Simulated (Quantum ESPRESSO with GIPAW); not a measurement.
## BP: NMR parameters from first principles

Aim: the magnetic shielding of every site in BP.

Calculated with Quantum ESPRESSO with GIPAW 8.0dev (patched build); DFT, PBEsol, plane-wave PAW (pslibrary 1.0.0 recipes), scalar-relativistic, GIPAW; a patched development version of the program.

**1. The structure**

It takes space group P6_3mc (No. 186, hexagonal). Conventional cell: a = 3.188 Å, b = 3.188 Å, c = 5.290 Å, α = 90.00°, β = 90.00°, γ = 120.00°. Nearest to P lie 4 B at 1.96 to 1.98 Å. B has 4 P at 1.96 to 1.98 Å nearest. Farther neighbours are not listed.

The cell is a computed entry of the Materials Project; it need not be the form that is stable at ambient conditions.

A relaxation of the atoms beforehand (Quantum ESPRESSO with GIPAW) moved none by more than 0.003 Å.

**2. Ground state**

First the ground state. The response equations take the occupied wavefunctions as exact, so conv_thr is set much tighter than for an energy. No empty states are asked for: the response is solved without them. The mesh has a spacing of 0.19 Å⁻¹ at most. The PAW files were made with ld1.x from the pslibrary 1.0.0 recipes, with GIPAW reconstruction switched on.

File scf.in:

```
&control
  calculation = 'scf'
  prefix = 'x'
  outdir = './tmp/'
  pseudo_dir = './'
/
&system
  ibrav = 0
  nat = 4
  ntyp = 2
  ecutwfc = 55
  ecutrho = 330
  nbnd = 8
/
&electrons
  conv_thr = 1.0d-10
  mixing_beta = 0.7
  electron_maxstep = 100
/
ATOMIC_SPECIES
  P 30.974 P.pbesol-n-kjpaw_psl.1.0.0-gipaw.UPF
  B 10.810 B.pbesol-n-kjpaw_psl.1.0.0-gipaw.UPF
CELL_PARAMETERS angstrom
  3.18831564 0.00000000 0.00000000
  -1.59415782 2.76116234 0.00000000
  0.00000000 0.00000000 5.29007353
ATOMIC_POSITIONS crystal
  P 0.33333333 0.66666667 0.37459266
  P 0.66666667 0.33333333 0.87459266
  B 0.33333333 0.66666667 0.00040734
  B 0.66666667 0.33333333 0.50040734
K_POINTS automatic
  12 12 7 0 0 0
```

The run is started by

```
mpirun -np 4 pw.x -nk 4 -in scf.in > scf.out
```

What it wrote:

```text
using ibrav=0 with symmetry is DISCOURAGED, use correct ibrav instead

     bravais-lattice index     =            0
     lattice parameter (alat)  =       6.0250  a.u.
     unit-cell volume          =     314.2762 (a.u.)^3
     number of atoms/cell      =            4
     number of atomic types    =            2
     number of electrons       =        16.00
     number of Kohn-Sham states=            8
     kinetic-energy cutoff     =      55.0000  Ry
     charge density cutoff     =     330.0000  Ry
     scf convergence threshold =      1.0E-10
     mixing beta               =       0.7000
     number of iterations used =            8  plain     mixing
     Exchange-correlation= SLA-PW-PSX-PSC
                           (   1   4  10   8   0   0   0)
[...]
P                 5.00    30.97400     P ( 1.00)
     B                 3.00    10.81000     B ( 1.00)

     12 Sym. Ops. (no inversion) found ( 6 have fractional translation)
[...]
number of k points=    76
[...]
Dense  grid:    31875 G-vectors     FFT dimensions: (  36,  36,  60)

     Smooth grid:    17381 G-vectors     FFT dimensions: (  30,  30,  48)

     Initial potential from superposition of free atoms

     starting charge      15.9991, renormalised to      16.0000
     Starting wfcs are   16 randomized atomic wfcs

     Self-consistent Calculation

     iteration #  1     ecut=    55.00 Ry     beta= 0.70
     Davidson diagonalization with overlap
     ethr =  1.00E-02,  avg # of iterations =  2.0

     total energy              =    -131.18100587 Ry
     estimated scf accuracy    <       0.26447422 Ry

     iteration #  2     ecut=    55.00 Ry     beta= 0.70
     Davidson diagonalization with overlap
     ethr =  1.65E-03,  avg # of iterations =  2.0

     total energy              =    -131.23279083 Ry
     estimated scf accuracy    <       0.01767597 Ry

     iteration #  3     ecut=    55.00 Ry     beta= 0.70
     Davidson diagonalization with overlap
     ethr =  1.10E-04,  avg # of iterations =  2.0

     total energy              =    -131.23480539 Ry
     estimated scf accuracy    <       0.00095972 Ry

[...]
total energy              =    -131.23541146 Ry
[...]
iteration # 12     ecut=    55.00 Ry     beta= 0.70
     Davidson diagonalization with overlap
     ethr =  5.21E-11,  avg # of iterations =  2.3

     total energy              =    -131.23541146 Ry
     estimated scf accuracy    <          7.4E-10 Ry

     iteration # 13     ecut=    55.00 Ry     beta= 0.70
     Davidson diagonalization with overlap
     ethr =  4.60E-12,  avg # of iterations =  4.6

     The search for the lowest empty level did not converge at 4 k points, so a gap is not shown: raise nbnd to see it

     End of self-consistent calculation
     [one-electron energies left out]

!    total energy              =    -131.23541146 Ry
     total all-electron energy =     -1465.143797 Ry
     estimated scf accuracy    <          7.7E-11 Ry

     The total energy is the sum of the following terms:
     one-electron contribution =      14.56398514 Ry
     hartree contribution      =       2.53377477 Ry
     xc contribution           =     -14.69443901 Ry
     ewald contribution        =     -41.96275006 Ry
     one-center paw contrib.   =     -91.67598229 Ry

     convergence has been achieved in  13 iterations
[...]
JOB DONE.
```

The job ended after 14 s (4 MPI ranks of Arm Neoverse V1, shared host; peak memory 0.56 GiB; 56 s of CPU time).

It converged in 13 cycles to an estimated accuracy of 8e-11 Ry, on 76 irreducible k-points.

**3. Magnetic response**

A uniform field breaks periodicity, so gipaw.x applies it as a wave of small q and takes the limit. It solves for the first-order states, builds the induced current and gets the field at each nucleus by Biot–Savart; the PAW spheres add what the smooth waves miss near the nuclei. pawproj makes the reconstruction use the PAW data sets' own projectors.

File nmr.in:

```
&inputgipaw
  job = 'nmr'
  prefix = 'x'
  tmp_dir = './tmp/'
  restart_mode = 'from_scratch'
  verbosity = 'low'
  q_gipaw = 0.01
  spline_ps = .true.
  conv_threshold = 1.0d-11
  use_nmr_macroscopic_shape = .false.
  pawproj(1) = .true.
  pawproj(2) = .true.
/
```

The run is started by

```
mpirun -np 4 gipaw.x -in nmr.in > nmr.out
```

What it wrote:

```text
[banner, memory and clock lines left out]
[a note of our patched build left out]

     Parallelizing q-star over 1 images

     IMPORTANT: XC functional enforced from input :
     Exchange-correlation= PBESOL
                           (   1   4  10   8   0   0   0)
     Any further DFT definition will be discarded
     Please, verify this is what you really want

[...]
WARNING: some symmetry operations do not permute x, y and z, so the susceptibility and the shape term are
     wrong: all shieldings move alike (in wurtzite BN nosym gave 13 and 6 ppm more at 3 and 6 points an axis).
     Run pw.x with nosym, and raise the mesh until the susceptibility stays

     alpha_pv=     31.6948 eV

     spline_ps is .false., expect some extrapolation errors

     q-space interpolation up to    66.00 Rydberg

     GIPAW job: nmr
     NMR macroscopic correction: no
[...]
Computing the magnetic susceptibility     isolve=0    ethr=  0.1000E-10
     Starting from scratch
     k-point #    1 of    76      pool #  1    cpu time:       0.7
[...]
End of magnetic susceptibility calculation

     f-sum rule (1st term):
           -16.6482          0.0000          0.0000
            -0.0000        -16.6482         -0.0000
             0.0000         -0.0000        -16.6399

     f-sum rule (2nd term):
            -0.1580          0.0000          0.0000
             0.0000         -0.1580          0.0000
             0.0000          0.0000         -0.1577

     f-sum rule (should be   -16.7972):
           -16.8063          0.0000          0.0000
            -0.0000        -16.8063         -0.0000
             0.0000         -0.0000        -16.7976

[... susceptibilities left out ...]
     Contributions to the NMR chemical shifts: -------------------------------

     Macroscopic shape contribution in ppm:                    0.00
             0.0000          0.0000          0.0000
             0.0000          0.0000          0.0000
             0.0000          0.0000          0.0000

     Core contribution in ppm:

     Atom  1  P   pos: ( -0.000000  0.577350  0.621527)  core sigma:         907.87
     Atom  2  P   pos: (  0.500000  0.288675  1.451130)  core sigma:         907.87
     Atom  3  B   pos: ( -0.000000  0.577350  0.000676)  core sigma:         164.77
     Atom  4  B   pos: (  0.500000  0.288675  0.830279)  core sigma:         164.77

     Bare contribution in ppm:

     Atom  1  P   pos: ( -0.000000  0.577350  0.621527)  bare sigma:          -7.42
[...]
Atom  2  P   pos: (  0.500000  0.288675  1.451130)  bare sigma:          -7.42
[...]
Atom  3  B   pos: ( -0.000000  0.577350  0.000676)  bare sigma:         -14.41
[...]
Atom  4  B   pos: (  0.500000  0.288675  0.830279)  bare sigma:         -14.41
[...]
Diamagnetic contribution in ppm:

     Atom  1  P   pos: ( -0.000000  0.577350  0.621527)  dia sigma:          -2.50
[...]
Atom  2  P   pos: (  0.500000  0.288675  1.451130)  dia sigma:          -2.50
[...]
Atom  3  B   pos: ( -0.000000  0.577350  0.000676)  dia sigma:           3.19
[...]
Atom  4  B   pos: (  0.500000  0.288675  0.830279)  dia sigma:           3.19
[...]
Paramagnetic contribution in ppm:

     Atom  1  P   pos: ( -0.000000  0.577350  0.621527)  para sigma:        -515.59
[...]
Atom  2  P   pos: (  0.500000  0.288675  1.451130)  para sigma:        -515.59
[...]
Atom  3  B   pos: ( -0.000000  0.577350  0.000676)  para sigma:         -19.66
[...]
Atom  4  B   pos: (  0.500000  0.288675  0.830279)  para sigma:         -19.66
[...]
Paramagnetic US occ-occ contribution in ppm:

     Atom  1  P   pos: ( -0.000000  0.577350  0.621527)  para_oo sigma:          -0.34
[...]
Atom  2  P   pos: (  0.500000  0.288675  1.451130)  para_oo sigma:          -0.34
[...]
Atom  3  B   pos: ( -0.000000  0.577350  0.000676)  para_oo sigma:          -0.21
[...]
Atom  4  B   pos: (  0.500000  0.288675  0.830279)  para_oo sigma:          -0.21
[...]
Paramagnetic US L_R Q_R contribution in ppm:

     Atom  1  P   pos: ( -0.000000  0.577350  0.621527)  para_lq sigma:          69.44
[...]
Atom  2  P   pos: (  0.500000  0.288675  1.451130)  para_lq sigma:          69.44
[...]
Atom  3  B   pos: ( -0.000000  0.577350  0.000676)  para_lq sigma:          -2.60
[...]
Atom  4  B   pos: (  0.500000  0.288675  0.830279)  para_lq sigma:          -2.60
[...]
Total NMR chemical shifts in ppm: ---------------------------------------
     (adopting the Simpson convention for anisotropy and asymmetry)-----------

     Atom  1  P   pos: ( -0.000000  0.577350  0.621527)  Total sigma:         451.44
           438.9714          0.0000         -0.0000
             0.0000        438.9714          0.0000
            -0.0000          0.0000        476.3785

     P       1    anisotropy:     37.41    eta:    0.0000
[...]
Atom  2  P   pos: (  0.500000  0.288675  1.451130)  Total sigma:         451.44
[... its tensor is left out ...]
     Atom  3  B   pos: ( -0.000000  0.577350  0.000676)  Total sigma:         131.09
           128.5964          0.0000          0.0000
             0.0000        128.5964         -0.0000
             0.0000         -0.0000        136.0677

     B       3    anisotropy:      7.47    eta:    0.0000
[...]
Atom  4  B   pos: (  0.500000  0.288675  0.830279)  Total sigma:         131.09
[... its tensor is left out ...]
```

The job ended after 2.4 min (4 MPI ranks; peak memory 0.28 GiB).

The f-sum rule is met to 0.0091 of 16.8 (0.05 %). Converged shieldings require that this miss be small, but a small miss does not prove them. gipaw.x warns that with these symmetry operations the susceptibility and the shape term are unreliable; the other terms are not touched.

From the symmetric part of each tensor, with principal values σ11 ≤ σ22 ≤ σ33: σ_iso is their mean, the span is σ33 − σ11 and the skew 3(σ_iso − σ22)/span. (gipaw.x prints an anisotropy in another convention.)

```tsv
site	atom no.	atoms in cell	σ_iso (ppm)	span (ppm)	skew
P	1	2	451.4	37.4	1.00
B	3	2	131.1	7.5	1.00
```

The macroscopic shape term is switched off. Differences within the crystal don't depend on it, but shieldings of different compounds can't be compared to better than a few ppm without it.

An axis of order three or more runs through P and B, so two principal values coincide and the skew is ±1. In this run the largest span is that of P (site symmetry 3m), with principal values 439.0, 439.0 and 476.4 ppm.

11B also has a quadrupolar coupling here. It is not given: on PAW files the efg job of this gipaw.x leaves out the augmentation charge of neighbouring atoms and can miss by tens of per cent.

**4. Sites, surroundings and shifts**

Covalently bonded atoms count as neighbours within 1.18 times the sum of their radii. Otherwise a cation's neighbours lie within 1.2 times its shortest bond (1.3 for large cations, each anion's radius taken off where they differ), and an anion's are the cations that count it.

```tsv
site	atom no.	atoms in cell	surroundings	bonds (Å)	σ_iso (ppm)
P	1	2	PB4	1.96 to 1.98	451.4
B	3	2	BP4	1.96 to 1.98	131.1
```

**5. What came out**

- 31P shielding without shape term: 451.4 ppm
- 11B shielding without shape term: 131.1 ppm

What this shows: 31P has one site (PB4), with isotropic shielding 451.4 ppm (shape term left out). A shift needs a reference, δ = σ_ref − σ, fixed on measured compounds; for 31P of this kind at this level too few were at hand, or they scattered too widely about a line, so none is given. No sound run at another cutoff or mesh is at hand, so convergence rests on the f-sum rule and on experience with these files. This build of gipaw.x prints that it is not audited and that its numbers are no references by themselves. It also reports spline_ps as false although the input sets it; why was not traced.

[Banner, clock, file and message-heading lines were taken out of the pw.x and gipaw.x logs.]

[Logs are printed without paths, hosts, clocks, repeated set-up lines and the standing remarks that a program may print on its own settings, such as how far it seeks lower states.]

[Hosts, paths, dates, database ids (printed as entryN), source tags and the programs' standing remarks are cut or masked in the printed files.]

[Where no reference line passes its bar on scatter, no shift is given, so a measured shift of this compound may stand uncompared.]
